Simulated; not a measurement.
# The interstitial O_i (void) in AlN (F-43m) at charge −1

Aim: the structure, spin and electronic states of O_i (void) in AlN (F-43m) with charge −1. The model is a cell of 54 host atoms with 1 O put in.

Main program and level: unnamed code; plane-wave PAW DFT, r2SCAN; relaxation and single points of a defect supercell at fixed charge in a uniform background.

## Step 1: The starting structure

The cell holds 55 atoms: 27 Al, 27 N and 1 O. Cell: a = 9.269 Å, b = 9.269 Å, c = 9.269 Å, α = 60.0°, β = 60.0°, γ = 60.0°. It derives from AlN (space group F-43m). Nearest the centre at fractional (0.167, 0.833, 0.833): O55 at 0.00 Å, N18 at 1.89 Å, N36 at 1.89 Å, N14 at 1.89 Å, N6 at 1.89 Å, Al35 at 2.18 Å, Al31 at 2.18 Å, Al23 at 2.18 Å. The cell carries charge −1.

As a file:

```xyz
55
Lattice="0.0000 6.5542 6.5542 6.5542 0.0000 6.5542 6.5542 6.5542 0.0000" Properties=species:S:1:pos:R:3 pbc="T T T"
Al    0.0000    0.0000    0.0000
N     1.0924    1.0924    1.0924
Al    2.1847    2.1847    0.0000
N     3.2771    3.2771    1.0924
Al    4.3695    4.3695    0.0000
N     5.4618    5.4618    1.0924
Al    2.1847    0.0000    2.1847
N     3.2771    1.0924    3.2771
Al    4.3695    2.1847    2.1847
N     5.4618    3.2771    3.2771
Al    6.5542    4.3695    2.1847
N     7.6466    5.4618    3.2771
Al    4.3695    0.0000    4.3695
N     5.4618    1.0924    5.4618
Al    6.5542    2.1847    4.3695
N     7.6466    3.2771    5.4618
Al    8.7389    4.3695    4.3695
N     9.8313    5.4618    5.4618
Al    0.0000    2.1847    2.1847
N     1.0924    3.2771    3.2771
Al    2.1847    4.3695    2.1847
N     3.2771    5.4618    3.2771
Al    4.3695    6.5542    2.1847
N     5.4618    7.6466    3.2771
Al    2.1847    2.1847    4.3695
N     3.2771    3.2771    5.4618
Al    4.3695    4.3695    4.3695
N     5.4618    5.4618    5.4618
Al    6.5542    6.5542    4.3695
N     7.6466    7.6466    5.4618
Al    4.3695    2.1847    6.5542
N     5.4618    3.2771    7.6466
Al    6.5542    4.3695    6.5542
N     7.6466    5.4618    7.6466
Al    8.7389    6.5542    6.5542
N     9.8313    7.6466    7.6466
Al    0.0000    4.3695    4.3695
N     1.0924    5.4618    5.4618
Al    2.1847    6.5542    4.3695
N     3.2771    7.6466    5.4618
Al    4.3695    8.7389    4.3695
N     5.4618    9.8313    5.4618
Al    2.1847    4.3695    6.5542
N     3.2771    5.4618    7.6466
Al    4.3695    6.5542    6.5542
N     5.4618    7.6466    7.6466
Al    6.5542    8.7389    6.5542
N     7.6466    9.8313    7.6466
Al    4.3695    4.3695    8.7389
N     5.4618    5.4618    9.8313
Al    6.5542    6.5542    8.7389
N     7.6466    7.6466    9.8313
Al    8.7389    8.7389    8.7389
N     9.8313    9.8313    9.8313
O    10.9236    6.5542    6.5542
```

The host's dielectric constants go in as inputs: 4.64 for the electrons alone, 8.51 with the ions, computed on the host (DFPT, PBEsol, on the r2SCAN cell), and a cell off the functional's own equilibrium shifts the ionic part.

The cell's shortest repeat is 9.3 Å.

The total moment is held at 1 μB.

## Step 2: Relaxation, r2SCAN

Random displacements of about 0.05 Å break the site symmetry at the start, so that the relaxation can reach a distorted minimum if there is one. Forces are taken at one point at (¼, ¼, ¼). The cell holds 1 electron more than the neutral one, with a uniform background that keeps it neutral on the whole. The electron count is odd, so at least one spin is unpaired; this run locks the moment at 1 μB.

qm1_M1.relax/input.yaml reads:

```yaml
crystal:
  lattice:
    - [0.0, 2.18472995, 2.18472995]
    - [2.18472995, 0.0, 2.18472995]
    - [2.18472995, 2.18472995, 0.0]
  atoms:
    - { symbol: Al, position: [0.0, 0.0, 0.0] }
    - { symbol: "N", position: [0.25, 0.25, 0.25] }
  supercell: [3, 3, 3]
  defects:
    - { interstitial: { symbol: O, position: [0.166667, 0.833333, 0.833333] } }
total_charge: -1
basis:
  ecutwfc: 500
  xc_grid: 2
hamiltonian:
  xc: r2scan
  pseudopotentials: { kind: paw, paw: { folder: soft_1 } }
kpoints:
  mp_grid: { grid: [1, 1, 1], shift: [0.25, 0.25, 0.25] }
magnetization:
  spin_polarized: true
  initial_magnetization: 1
  spin_locking: { lock_magnetization: hard }
scf:
  occupations: { method: fixed }
  max_iter: 80
output:
  forces: true
  charged_corrections: { epsilon: 4.64, static_epsilon: 8.51 }
relax:
  f_tol: 0.02
  max_steps: 80
  random_displacement: { amplitude: 0.05, seed: 4716 }
checkpoint:
  write: "../qm1_M1.relax.run"
  compress: false
  write_wavefunctions: true
  write_every: 100000
```

The run is started by

```
dft run input.yaml --threads 4 --pin off --max-ram 7536MiB --backend cpu --events-out ev --progress --plain --runs-dir out
```

Numbers of over 12 decimals in the logs are rounded to 6 here.

Log:

```text
[... repeated set-up lines and file paths are left out, and long positions are rounded to six places ...]
Warning: This run holds its total moment fixed (magnetization.spin_locking.lock_magnetization: hard) and mixes its density by anderson or broyden (scf.mixing.algorithm, typed or taken by auto). [...]
Engine: dft, aarch64-unknown-linux-gnu
Pseudopotentials: kind: paw
Pseudopotential: Al, paw, valence charge 3, recommended cutoff 500 eV (meta_gga), soft_1/Al.paw
Pseudopotential: N, paw, valence charge 5, recommended cutoff 500 eV (meta_gga), soft_1/N.paw
Pseudopotential: O, paw, valence charge 6, recommended cutoff 500 eV (meta_gga), soft_1/O.paw
Functional definition: r2SCAN
  parameter k0 = 0.174
  parameter k1 = 0.065
  parameter a1 = 4.9479
  exchange = r2scan_x(k0 = k0, k1 = k1, a1 = a1)
  correlation = r2scan_c
Crystal: 55 atoms, lattice volume = 563.102 Å³
Basis set: ecut = 500 eV, 14331 PW (Γ), exchange–correlation on 144×144×144 points (8 copies of the dense FFT grid, shifted against one another)
Bands: 167, of which v1, the nominal top of the filled ones, is band 112 counted from 1 (111 counted from 0)
Symmetry: 1 space group operations
k-points: 1
Non-local potential: Al, projectors of the file, l = 0: 2, l = 1: 2, l = 2: 1
Non-local potential: N, projectors of the file, l = 0: 2, l = 1: 2, l = 2: 1
Non-local potential: O, projectors of the file, l = 0: 2, l = 1: 2, l = 2: 1
PAW form: soft (Blöchl's): semilocal exchange-correlation on the pseudo side does not see the compensation charge
PAW frozen core: Al, regenerated for the run's functional (the file was generated under x = pbe(κ = 0.804, μ = 0.219515), c = pbe(β = 0.066725))
PAW frozen core: N, regenerated for the run's functional (the file was generated under x = pbe(κ = 0.804, μ = 0.219515), c = pbe(β = 0.066725))
PAW frozen core: O, regenerated for the run's functional (the file was generated under x = pbe(κ = 0.804, μ = 0.219515), c = pbe(β = 0.066725))
PAW one-centre angular grid: Al, 302 points (default); XC on 160 Gauss nodes
PAW one-centre angular grid: N, 302 points (default); XC on 160 Gauss nodes
PAW one-centre angular grid: O, 302 points (default); XC on 160 Gauss nodes
Initial density: superposition of atomic densities (chi_scale 0.1, normalization cell, long waves kept (reshape's long-wave potential 0.32 eV rms))
Starting moments: Σ|m| = 1 μB on 55 of 55 sites
Initial wavefunctions: pseudopotential atomic-orbital guess
Functional: x = r2scan, c = r2scan; τ floored in thin density (d = 2e-4 eV/Å³)
SCF iter   1: F=—  HF=-25639.622326 eV  |F-HF|=—  |Δ(HF+E_count)|=         —  Δρ=6.99e-2 (↑6.66e-2 ↓6.99e-2)  dr2=1.28e2  dr2_τ=3.75e0  dr2_m=4.19e-1  M=1.000 μB ∫|m|=1.008 μB  β_m=1.20  ethr=3.10e-3  ⟨swp⟩=5.0  Hψ=1078  notcnv=0  defer=102
preconditioner: auto → Resta (q_TF=auto, 2.338 Å⁻¹)  ε∞=3.4  [insulator: Δε(μ)=0.184 eV  Ē_g=15.226 eV  n_scr=112 (ndim 8)  ℏωp=23.4 eV  f_vac=0.000  ε∞_Penn≈3.4]
spin=Collinear: Resta preconditioning applied to the charge; magnetization (m = ρ↑ − ρ↓) channel mixes plain (no charge-response kernel on spin).
SCF iter   2: F=—  HF=-25615.482697 eV  |F-HF|=—  |Δ(HF+E_count)|=    2.41e1  Δρ=3.58e-2 (↑3.58e-2 ↓3.52e-2)  dr2=3.46e1  dr2_τ=3.01e-1  dr2_m=8.10e-3  M=1.000 μB ∫|m|=1.130 μB  β_m=1.20  ethr=3.10e-3  ⟨swp⟩=3.0  Hψ=588  notcnv=0  defer=105  κ⁻¹=1.0e0(r=1)
SCF iter   3: F=—  HF=-25611.586916 eV  |F-HF|=—  |Δ(HF+E_count)|=    3.90e0  Δρ=1.82e-2 (↑1.81e-2 ↓1.82e-2)  dr2=4.99e0  dr2_τ=5.46e-2  dr2_m=2.15e-3  M=1.000 μB ∫|m|=1.202 μB  β_m=1.20  ethr=3.10e-3  ⟨swp⟩=2.0  Hψ=580  notcnv=0  defer=104  κ⁻¹=8.2e-2(r=2)
SCF iter   4: F=—  HF=-25612.183773 eV  |F-HF|=—  |Δ(HF+E_count)|=   5.97e-1  Δρ=1.20e-2 (↑1.20e-2 ↓1.20e-2)  dr2=1.64e0  dr2_τ=2.38e-2  dr2_m=2.71e-4  M=1.000 μB ∫|m|=1.215 μB  β_m=1.20  ethr=2.24e-3  ⟨swp⟩=2.5  Hψ=379  notcnv=0  defer=104  κ⁻¹=6.3e-3(r=3)
SCF iter   5: F=—  HF=-25612.360837 eV  |F-HF|=—  |Δ(HF+E_count)|=   1.77e-1  Δρ=1.89e-3 (↑1.89e-3 ↓1.88e-3)  dr2=4.50e-2  dr2_τ=1.10e-3  dr2_m=7.75e-4  M=1.000 μB ∫|m|=1.218 μB  β_m=1.20  ethr=7.35e-4  ⟨swp⟩=2.0  Hψ=355  notcnv=0  defer=102  κ⁻¹=5.0e-4(r=4)
SCF iter   6: F=—  HF=-25612.371012 eV  |F-HF|=—  |Δ(HF+E_count)|=   1.02e-2  Δρ=9.25e-4 (↑8.96e-4 ↓9.25e-4)  dr2=1.20e-2  dr2_τ=1.72e-4  dr2_m=4.71e-5  M=1.000 μB ∫|m|=1.216 μB  β_m=1.20  ethr=2.02e-5  ⟨swp⟩=2.0  Hψ=430  notcnv=0  defer=107  κ⁻¹=1.1e-4(r=5)
SCF iter   7: F=—  HF=-25612.372966 eV  |F-HF|=—  |Δ(HF+E_count)|=   1.95e-3  Δρ=5.49e-4 (↑5.49e-4 ↓5.39e-4)  dr2=3.94e-3  dr2_τ=6.66e-5  dr2_m=8.21e-6  M=1.000 μB ∫|m|=1.215 μB  β_m=1.20  ethr=5.40e-6  ⟨swp⟩=2.5  Hψ=350  notcnv=0  defer=107  κ⁻¹=3.3e-5(r=6)
SCF iter   8: F=—  HF=-25612.373921 eV  |F-HF|=—  |Δ(HF+E_count)|=   9.55e-4  Δρ=1.55e-4 (↑1.49e-4 ↓1.55e-4)  dr2=4.05e-4  dr2_τ=4.86e-6  dr2_m=8.16e-6  M=1.000 μB ∫|m|=1.215 μB  β_m=1.20  ethr=1.77e-6  ⟨swp⟩=2.0  Hψ=561  notcnv=0  defer=107  κ⁻¹=2.2e-6(r=7)
SCF iter   9: F=—  HF=-25612.374026 eV  |F-HF|=—  |Δ(HF+E_count)|=   1.05e-4  Δρ=8.06e-5 (↑7.74e-5 ↓8.06e-5)  dr2=1.06e-4  dr2_τ=1.24e-6  dr2_m=1.59e-6  M=1.000 μB ∫|m|=1.214 μB  β_m=1.20  ethr=1.82e-7  ⟨swp⟩=2.0  Hψ=515  notcnv=0  defer=107  κ⁻¹=9.9e-7(r=8)
SCF iter  10: F=—  HF=-25612.374056 eV  |F-HF|=—  |Δ(HF+E_count)|=   3.01e-5  Δρ=4.25e-5 (↑4.25e-5 ↓4.24e-5)  dr2=2.64e-5  dr2_τ=3.63e-7  dr2_m=1.82e-7  M=1.000 μB ∫|m|=1.214 μB  β_m=1.20  ethr=4.74e-8  ⟨swp⟩=2.0  Hψ=455  notcnv=0  defer=107  κ⁻¹=7.1e-7(r=8)
SCF iter  11: F=-25612.374060 eV  HF=-25612.374060 eV  |F-HF|=3.43e-7  |Δ(HF+E_count)|=   3.29e-6  Δρ=1.93e-5 (↑1.80e-5 ↓1.93e-5)  dr2=3.58e-6  dr2_τ=7.94e-8  dr2_m=4.45e-8  M=1.000 μB ∫|m|=1.214 μB  ethr=4.48e-9  ⟨swp⟩=4.0  Hψ=792  notcnv=0
SCF 1 converged in 11 iterations: F = -25612.374060 eV  dr2 = 3.58e-6
  greatest PAW one-centre occupation: 0.914 electrons in one spin orbital (limit 2), on the O atom at site 54 (counted from 0), in its partial waves of l = 0
relax step   1: F+E_penalty+E_count = -25612.37406004 eV  Δ(F+E_penalty+E_count) = +0.000e0 eV  max|allowed force component| = 5.608e0 eV/Å  Δτ_max = 0.0000 Å  (11 SCF iters, dr2 threshold 1.00e-5 eV, accepted)
[... the SCF cycles and remarks between the steps are left out from here to the last step ...]
relax step   2: F+E_penalty+E_count = -25616.42424790 eV  Δ(F+E_penalty+E_count) = -4.050e0 eV  max|allowed force component| = 2.340e0 eV/Å  Δτ_max = 0.1835 Å  (8 SCF iters, dr2 threshold 1.00e-4 eV, accepted)
[...]
SCF iter   2: F=—  HF=-25620.646870 eV  |F-HF|=—  |Δ(HF+E_count)|=   2.38e-4  Δρ=3.96e-5 (↑3.72e-5 ↓3.96e-5)  dr2=3.43e-5  dr2_τ=1.09e-7  dr2_m=6.40e-8  M=1.000 μB ∫|m|=1.147 μB  β_m=1.20  ethr=3.23e-8  ⟨swp⟩=2.0  Hψ=568  notcnv=0  defer=102  κ⁻¹=1.0e0(r=1)
SCF iter   3: F=—  HF=-25620.646864 eV  |F-HF|=—  |Δ(HF+E_count)|=   6.40e-6  Δρ=1.97e-5 (↑1.97e-5 ↓1.87e-5)  dr2=8.02e-6  dr2_τ=4.66e-8  dr2_m=3.82e-8  M=1.000 μB ∫|m|=1.147 μB  β_m=1.20  ethr=1.54e-8  ⟨swp⟩=2.0  Hψ=391  notcnv=0  defer=102  κ⁻¹=1.9e-1(r=2)
SCF iter   4: F=—  HF=-25620.646863 eV  |F-HF|=—  |Δ(HF+E_count)|=   9.87e-7  Δρ=8.11e-6 (↑8.09e-6 ↓8.11e-6)  dr2=1.47e-6  dr2_τ=1.05e-8  dr2_m=7.36e-9  M=1.000 μB ∫|m|=1.147 μB  β_m=1.20  ethr=3.60e-9  ⟨swp⟩=2.0  Hψ=402  notcnv=0  defer=102  κ⁻¹=1.2e-2(r=3)
SCF iter   5: F=—  HF=-25620.646863 eV  |F-HF|=—  |Δ(HF+E_count)|=   4.88e-8  Δρ=4.56e-6 (↑3.61e-6 ↓4.56e-6)  dr2=2.52e-7  dr2_τ=4.26e-9  dr2_m=1.98e-8  M=1.000 μB ∫|m|=1.147 μB  β_m=1.20  ethr=6.57e-10  ⟨swp⟩=2.0  Hψ=452  notcnv=0  defer=102  κ⁻¹=2.7e-3(r=4)
SCF iter   6: F=—  HF=-25620.646863 eV  |F-HF|=—  |Δ(HF+E_count)|=   3.75e-8  Δρ=2.68e-6 (↑2.47e-6 ↓2.68e-6)  dr2=1.29e-7  dr2_τ=8.79e-10  dr2_m=9.92e-10  M=1.000 μB ∫|m|=1.147 μB  β_m=1.20  ethr=4.48e-11  ⟨swp⟩=3.0  Hψ=787  notcnv=0  κ⁻¹=6.1e-4(r=5)
SCF iter   7: F=—  HF=-25620.646863 eV  |F-HF|=—  |Δ(HF+E_count)|=   9.46e-9  Δρ=1.43e-6 (↑1.20e-6 ↓1.43e-6)  dr2=2.58e-8  dr2_τ=5.50e-10  dr2_m=1.86e-9  M=1.000 μB ∫|m|=1.147 μB  β_m=1.20  ethr=4.48e-11  ⟨swp⟩=3.0  Hψ=785  notcnv=0  κ⁻¹=2.5e-4(r=6)
SCF iter   8: F=-25620.646863 eV  HF=-25620.646863 eV  |F-HF|=5.82e-11  |Δ(HF+E_count)|=   7.72e-9  Δρ=5.51e-7 (↑4.51e-7 ↓5.51e-7)  dr2=4.14e-9  dr2_τ=5.33e-11  dr2_m=1.30e-10  M=1.000 μB ∫|m|=1.147 μB  ethr=1.15e-11  ⟨swp⟩=3.0  Hψ=749  notcnv=0
SCF 23 converged in 8 iterations: F = -25620.646863 eV  dr2 = 4.14e-9
relax step  23: F+E_penalty+E_count = -25620.64686302 eV  Δ(F+E_penalty+E_count) = -8.601e-5 eV  max|allowed force component| = 7.779e-3 eV/Å  Δτ_max = 0.0016 Å  (8 SCF iters, accepted)
NSCF: frozen V_eff on 1 k-points
the band table was solved once a step of the walk had ended and its energy, with any forces and stress, was formed, with the checks that follow a solve (1922 applications of the Hamiltonian). They found nothing against the state; [...]
iter 1 solved again at ethr=1.86e-12 eV; its pass at ethr=3.10e-3 eV (dr2=4.15e-9 eV) is discarded
SCF iter   1: F=—  HF=-25620.646863 eV  |F-HF|=—  |Δ(HF+E_count)|=         —  Δρ=5.51e-7 (↑4.52e-7 ↓5.51e-7)  dr2=4.14e-9  dr2_τ=5.32e-11  dr2_m=1.30e-10  M=1.000 μB ∫|m|=1.147 μB  β_m=1.20  ethr=1.86e-12  ⟨swp⟩=2.0  Hψ=1144  notcnv=0
SCF iter   2: F=-25620.646863 eV  HF=-25620.646863 eV  |F-HF|=4.11e-10  |Δ(HF+E_count)|=  4.44e-10  Δρ=3.23e-7 (↑3.16e-7 ↓3.23e-7)  dr2=1.80e-9  dr2_τ=1.69e-11  dr2_m=4.54e-12  M=1.000 μB ∫|m|=1.147 μB  ethr=1.86e-12  ⟨swp⟩=2.0  Hψ=565  notcnv=0
SCF 24 converged in 2 iterations: F = -25620.646863 eV  dr2 = 1.80e-9
NSCF: frozen V_eff on 1 k-points
the band table was solved once a step of the walk had ended and its energy, with any forces and stress, was formed, with the checks that follow a solve (1289 applications of the Hamiltonian). They found nothing against the state; [...]
SCF converged after 2 iterations
Stability not checked: this state was not tested for a lower state beside it, because the mixer in use, unlike msr1, does not test its closes by its own steps (another_mixer; see scf.mixing.algorithm and scf.lower_state_search)
Magnetization: 1.0000 μB (112.0000 up, 111.0000 down)
Absolute magnetization: 1.1495 μB (∫|ρ↑−ρ↓|, with the PAW one-centre terms)
Spin contamination: 0.0050 ħ² per cell (⟨S²⟩ above its minimum at these occupations)
Per-site moments (μB) at R_I (Å): [(9.150445751391876e-5, 0.750147), (0.00640901, 0.774314), (0.00157648, 0.767517), [... 52 left out ...]
Free energy (F): -25620.646863 eV
Harris-Foulkes:  -25620.646863 eV  (|F-HF|=4.11e-10)
Internal energy: -25620.646863 eV  (E = F + TS)
E sigma→0 (E₀):  -25620.646863 eV
Fermi energy:    7.435119 (↑ 7.360143, ↓ 7.435119) eV
--- Per-component energies (eV) ---
  E_band       = 340.620102
  E_kinetic    = 4469.994972
  E_local      = -6155.729172  (includes V_loc(G=0)·N_el)
  E_nonlocal   = 1232.970389
  E_hartree    = 2317.383641
  E_xc         = -2684.958271
  E_vxc        = -3304.310177  (∫ρ·V_xc dr)
  E_paw        = -16503.502329  (= ΣΔE_a)
  E_vpaw       = -714.162873  (= ΣTr[D̂ρ^β])
  E_aug_tail   = 0.000233  (compensation charges beyond the density's cutoff)
  E_vtau       = 177.089301  (kinetic-family band-sum trace: ∫τ·v_τ [+ j·A + Jᵃ·Aᵃ] dr)
  E_ewald      = -8294.353216
  E_core_change = -2.453109  (= ΣΔE_core)
  E_smearing   = -0.000000  (= −TS)
  E_closure    = 0.000000  (closes the sum)
  E_deformation_potential = -17.373188  (in the stress; not in F)
  Σ components = -25620.646863   (vs F -25620.646863, Δ=0.00e0)
--- Forces (eV/Å), atoms counted from 1 ---
  atom   1  Al    -0.00360415     0.00191010    -0.00066481
  atom   2  N      0.00008360     0.00063826    -0.00172810
  [... 2 atoms left out ...]
  atom   5  Al    -0.00071362     0.00121110     0.00056502
  atom   6  N     -0.00064673     0.00283869    -0.00312564
  [... 6 atoms left out ...]
  atom  13  Al     0.00205583     0.00044833     0.00369689
  atom  14  N      0.00179006     0.00012638    -0.00210724
  [... 3 atoms left out ...]
  atom  18  N      0.00078400     0.00214712     0.00057448
  [... 4 atoms left out ...]
  atom  23  Al    -0.00634227    -0.00104892    -0.00404817
  [... 7 atoms left out ...]
  atom  31  Al    -0.00572912    -0.00480056     0.00721173
  [... 3 atoms left out ...]
  atom  35  Al     0.00422641     0.00141383     0.00582299
  atom  36  N     -0.00043524    -0.00156245    -0.00124870
  [... 18 atoms left out ...]
  atom  55  O      0.00711844     0.00424855     0.00069433
  max |Σ_I F_I| component: 1.19e-2 eV/Å
--- Charged-cell corrections in eV (Makov–Payne, q = -1.000 e, ε = 8.510) ---
  F (periodic)     = -25620.646863  (uncorrected; the corrections below are reported, never added to it)
  E_corr1          = +0.295917  (monopole, q²α_M/2εL)
  F Makov-Payne    = -25620.350946  (F + E_corr1; no measured alignment; for a localised charge, not one spread in a band: unchecked)
  no potential alignment in this run, which stands beside a crystal: run the host's input off dft write-host-input, and read the two finished runs by dft place-levels (neither reads a slab, a wire or a sheet, whose cell leaves a vacuum)
--- Band table (eV) ---
  k-point 0 ↑: bands = ["-13.0961", "-8.7714", "-8.0731", "-7.7626", [... 159 left out ...] "18.7418", "18.9433", "18.9687", "19.2252"]
  k-point 0 ↓: bands = ["-12.4779", "-8.7453", "-8.0380", "-7.6739", [... 159 left out ...] "18.7543", "18.9491", "18.9730", "19.2445"]
--- Relaxed structure (23 steps of the walk, 20 accepted, 0 SCFs on fresh bases) ---
  F+E_penalty+E_count = -25620.64686302 eV   max|allowed force component| = 7.779e-3 eV/Å
  atoms:
    - { symbol: Al, position: [-0.004411, 0.001965, 0.008061] }
    - { symbol: N, position: [0.082459, 0.081528, 0.091357] }
    [... 2 atoms left out ...]
    - { symbol: Al, position: [0.009238, -0.009422, 0.676703] }
    - { symbol: N, position: [0.067690, 0.097020, 0.768309] }
    [... 6 atoms left out ...]
    - { symbol: Al, position: [-0.004404, 0.661414, 0.008002] }
    - { symbol: N, position: [0.079268, 0.750091, 0.088286] }
    [... 3 atoms left out ...]
    - { symbol: N, position: [0.068517, 0.734650, 0.768107] }
    [... 4 atoms left out ...]
    - { symbol: Al, position: [0.324035, 0.007061, 0.663586] }
    [... 7 atoms left out ...]
    - { symbol: Al, position: [0.327695, 0.666670, 0.005716] }
    [... 3 atoms left out ...]
    - { symbol: Al, position: [0.324271, 0.671965, 0.663824] }
    - { symbol: N, position: [0.420713, 0.741977, 0.760259] }
    [... 18 atoms left out ...]
    - { symbol: O, position: [0.252514, 0.912607, 0.592001] }
```

It took 6.7 min on 4 threads of Arm Neoverse V1, shared host; peak memory 1.8 GiB.

The steps of the relaxation (22 of 23):

| step | energy less that of the first step (eV) | largest force component (eV/Å) |
| --- | --- | --- |
| 1 | 0.0000 | 5.6084 |
| 2 | -4.0502 | 2.3398 |
| 3 | -5.0396 | 1.2299 |
| 4 | -5.5255 | 0.9622 |
| 5 | -5.6962 | 0.8375 |
| 6 | -5.9052 | 0.7952 |
| 7 | -6.2021 | 0.8724 |
| 8 | -6.5456 | 0.4583 |
| 9 | -6.6765 | 0.9158 |
| 10 | -6.9221 | 1.0833 |
| 11 | -7.2909 | 1.2787 |
| 13 | -7.9390 | 0.5956 |
| 14 | -8.1349 | 0.6433 |
| 15 | -8.1952 | 0.4482 |
| 16 | -8.2411 | 0.3944 |
| 17 | -8.1196 | 0.7122 |
| 18 | -8.2652 | 0.1677 |
| 19 | -8.0561 | 0.9642 |
| 20 | -8.2694 | 0.1889 |
| 21 | -8.2655 | 0.1505 |
| 22 | -8.2727 | 0.0206 |
| 23 | -8.2728 | 0.0078 |

Relaxation steps 17, 19, 21 were tried and not accepted.

The atoms that moved most (Å, from the sites as typed, ahead of the random displacement, the mean shift of all atoms taken out):

| atom | dx | dy | dz | length |
| --- | --- | --- | --- | --- |
| O55 | -1.065 | -1.020 | 1.080 | 1.828 |
| N6 | 0.207 | 0.017 | -0.015 | 0.208 |
| N18 | 0.015 | 0.021 | -0.200 | 0.201 |
| N22 | 0.025 | 0.017 | 0.167 | 0.170 |
| N34 | -0.160 | 0.021 | -0.025 | 0.163 |
| Al21 | 0.037 | 0.126 | -0.038 | 0.136 |
| Al5 | 0.001 | 0.126 | -0.003 | 0.126 |
| N36 | 0.012 | 0.093 | -0.028 | 0.098 |

The largest force component ends at 0.0078 eV/Å, within the tolerance of 0.02 eV/Å. The energy fell by 8.27 eV, counted from the randomly displaced start.

Neighbours of O55 at the end:

| atom | distance (Å) |
| --- | --- |
| Al23 | 1.802 |
| Al35 | 1.826 |
| Al21 | 1.841 |
| Al5 | 1.841 |
| N36 | 2.205 |
| N4 | 2.289 |
| N22 | 2.365 |
| N6 | 2.365 |
| N34 | 2.373 |
| N18 | 2.373 |

[end of part 1 of 2]

[Logs are printed without paths, hosts, clocks, repeated set-up lines and the standing remarks that a program may print on its own settings, such as how far it seeks lower states.]

[Hosts, paths, dates, database ids (printed as entryN), source tags and the programs' standing remarks are cut or masked in the printed files.]

[A defect's name tells the site on which it was built; relaxed atoms can leave that site.]

[For some hosts the program warned that the k-mesh of the response run may be too coarse for force constants and the static dielectric constant; such warnings are not shown here.]
